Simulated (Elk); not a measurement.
# Energy-loss spectra of TePb at finite momentum

What would EELS show for TePb at finite q?

Calculated with Elk 11.2.3 (patched build); DFT, PBE, all-electron APW+lo, Dirac cores, scalar-relativistic bands, RPA, finite momentum transfer.

**1. The starting structure**

Symmetry: Fm-3m, No. 225, cubic system. Conventional cell: a = 6.462 Å, b = 6.462 Å, c = 6.462 Å, α = 90.00°, β = 90.00°, γ = 90.00°. Nearest to Pb lie 6 Te at 3.23 Å. Nearest to Te lie 6 Pb at 3.23 Å. Farther neighbours and most contacts between anions are not listed.

Structure file:

```cif
data_structure
_symmetry_space_group_name_H-M 'Fm-3m'
_symmetry_Int_Tables_number 225
_cell_length_a 6.4620
_cell_length_b 6.4620
_cell_length_c 6.4620
_cell_angle_alpha 90.000
_cell_angle_beta 90.000
_cell_angle_gamma 90.000
_cell_volume 269.84
loop_
_atom_site_label
_atom_site_type_symbol
_atom_site_symmetry_multiplicity
_atom_site_Wyckoff_symbol
_atom_site_fract_x
_atom_site_fract_y
_atom_site_fract_z
_atom_site_occupancy
Pb1 Pb 4 a 0.00000 0.00000 0.00000 1
Te1 Te 4 b 0.50000 0.00000 0.00000 1
```

**2. Ground state**

First the ground state: is it a metal or has it a gap?

This step: DFT, PBE, all-electron APW+lo, Dirac cores, scalar-relativistic bands, ground state (Elk 11.2.3 (patched build)).

File elk.in:

```
tasks
  0
  120

xctype
  20

nempty
  14

lorbcnd
  .true.

rgkmax
  7.0

swidth
  0.0018375

maxscl
  100

epsengy
  1e-05

sppath
  './'

avec
  0.000000000000 6.105705108666 6.105705108666
  6.105705108666 0.000000000000 6.105705108666
  6.105705108666 6.105705108666 0.000000000000

atoms
  2
  'Pb.in'
  1
  0.000000000000 0.000000000000 0.000000000000   0.000 0.000 0.000
  'Te.in'
  1
  0.500000000000 0.500000000000 0.500000000000   0.000 0.000 0.000

ngridk
  9 9 9
```

Launch:

```
$ OMP_NUM_THREADS=4 elk
```

Numbers of over 12 decimals in the logs are rounded to 6 here.

The log of the run:

```text
┌─────────────────────────┐
│ Elk code version 11.2.3 │
└─────────────────────────┘

All units are atomic (Hartree, Bohr, etc.)

┌─────────────────────────────────────────────────┐
│ Ground-state run starting from atomic densities │
└─────────────────────────────────────────────────┘

Lattice vectors :
   0.000000000       6.105705109       6.105705109
   6.105705109       0.000000000       6.105705109
   6.105705109       6.105705109       0.000000000

Reciprocal lattice vectors :
 -0.5145339642      0.5145339642      0.5145339642
[...]
species : 1 (Pb)
   atom 1                    :    80.21396606     (  0.1173128333E-02)
  species : 2 (Te)
   atom 1                    :    49.96597886     (  0.4007270809E-03)
 total in muffin-tins        :    130.1799449
 total calculated charge     :    133.9984220
 total charge                :    134.0000000
 error                       :   0.1578010768E-02

┌──────────────────────────────┐
│ Self-consistent loop stopped │
└──────────────────────────────┘

Warning : core states of species 1 leak from the muffin-tin :   0.1173128333E-02

Warning : core states of species 2 leak from the muffin-tin :   0.4007270809E-03

Wrote STATE.OUT
[key lines of the parts left out:]
total energy                :     -27725.588118014
```

The job ended after 12 s (4 threads of Arm Neoverse V1, shared host; peak memory 0.1 GiB; 37 s of CPU time).

Numbers from this step:

| Property | Result |
| --- | --- |
| total energy | -27726 Ha |
| Fermi energy | 5.262 eV |
| DOS at the Fermi level | 1.18e-4 states/eV/cell |
| gap on the k-mesh | 0.9017 eV |
| direct gap on the mesh | 0.9017 eV |

There is a gap, 0.90 eV on this mesh (points off the mesh can give less).

**3. Loss at finite momentum**

At finite momentum transfer the loss function −Im 1/ε shows plasmons and single-particle transitions.

This step: DFT, PBE, all-electron APW+lo, Dirac cores, scalar-relativistic bands, RPA, finite momentum transfer (Elk 11.2.3 (patched build)).

Changes to elk.in since step 2:

```diff
@@ -1,4 +1,12 @@
 tasks
-  0
-  120
+  320
+
+fxctype
+  1
+
+gmaxrf
+  2.2
+
+vecql
+  0.222222222222 0.000000000000 0.000000000000
 
@@ -17,9 +25,7 @@
 swidth
-  0.0018375
+  0.0073499
 
-maxscl
-  100
-
-epsengy
-  1e-05
+wplot
+  400 100 0
+  0.0 1.10248
```

Launch:

```
$ OMP_NUM_THREADS=4 elk
```

The log of the run:

```text
┌─────────────────────────────────┐
│ Elk code version 11.2.3 started │
└─────────────────────────────────┘

Info(readinput): the functional depends on the density's gradient
 muffin-tin radial points multiplied by    2.00000
 (not where nrmtscf is given)

┌────────────────────┐
│ Current task : 320 │
└────────────────────┘

Info(tddftlr):
 Dielectric tensor written to EPSILON_TDDFT.OUT
 Inverse written to EPSINV_TDDFT.OUT
 q-vector (lattice coordinates) :
  0.2222222222       0.000000000       0.000000000
 q-vector length :   0.1980442151

┌──────────────────┐
│ Elk code stopped │
└──────────────────┘
```

Run time: 4.1 min. Hardware: 4 threads; peak memory 0.12 GiB.

This step gave:

```
centre of weight of the strongest loss peak in the window : 14.53 eV
```

|q| = 0.37 Å⁻¹. The momentum lies along (-0.58, 0.58, 0.58); shown as far as the bands summed reach, 25 eV; sum at mesh points, not converged in k. Table of loss function −Im 1/ε(q,E), q = 0.37 Å⁻¹ by energy loss; read off at these points:

| energy loss (eV) | loss function −Im 1/ε(q,E), q = 0.37 Å⁻¹ |
| --- | --- |
| 1.0 | 0.00350 |
| 2.0 | 0.0121 |
| 3.0 | 0.0283 |
| 4.0 | 0.0456 |
| 5.0 | 0.0807 |
| 6.0 | 0.190 |
| 7.0 | 0.387 |
| 8.0 | 0.570 |
| 9.0 | 0.435 |
| 10.0 | 0.550 |
| 11.0 | 0.707 |
| 12.0 | 1.01 |
| 13.0 | 1.32 |
| 14.0 | 1.78 |
| 15.0 | 2.10 |
| 16.0 | 1.24 |
| 17.0 | 0.991 |
| 18.0 | 0.777 |
| 18.7 | 1.06 |
| 19.0 | 0.966 |
| 20.0 | 0.903 |
| 21.0 | 1.03 |
| 22.0 | 0.737 |
| 23.0 | 0.539 |
| 24.0 | 0.382 |
| 25.0 | 0.361 |

**4. What came out**

```yaml
centre_of_weight_of_the_strongest_loss_peak_in_the_window: 14.5 eV
```

**Reading.** At q = 0.37 Å⁻¹ the loss function has distinct maxima near 7.9 eV, 15.0 eV, 18.7 eV and 21.0 eV. Heights and fine structure depend on the k-mesh and the broadening typed. Spin-orbit coupling is left out although heavy atoms are present. The window ends at 25 eV, and stronger loss can lie above it. Excitons are missing, and the PBE gap shifts the onset of loss.

[Machine, clock and banner lines and Python warnings are left out of the logs.]

[Logs are printed without paths, hosts, clocks, repeated set-up lines and the standing remarks that a program may print on its own settings, such as how far it seeks lower states.]

[Hosts, paths, dates, database ids (printed as entryN), source tags and the programs' standing remarks are cut or masked in the printed files.]
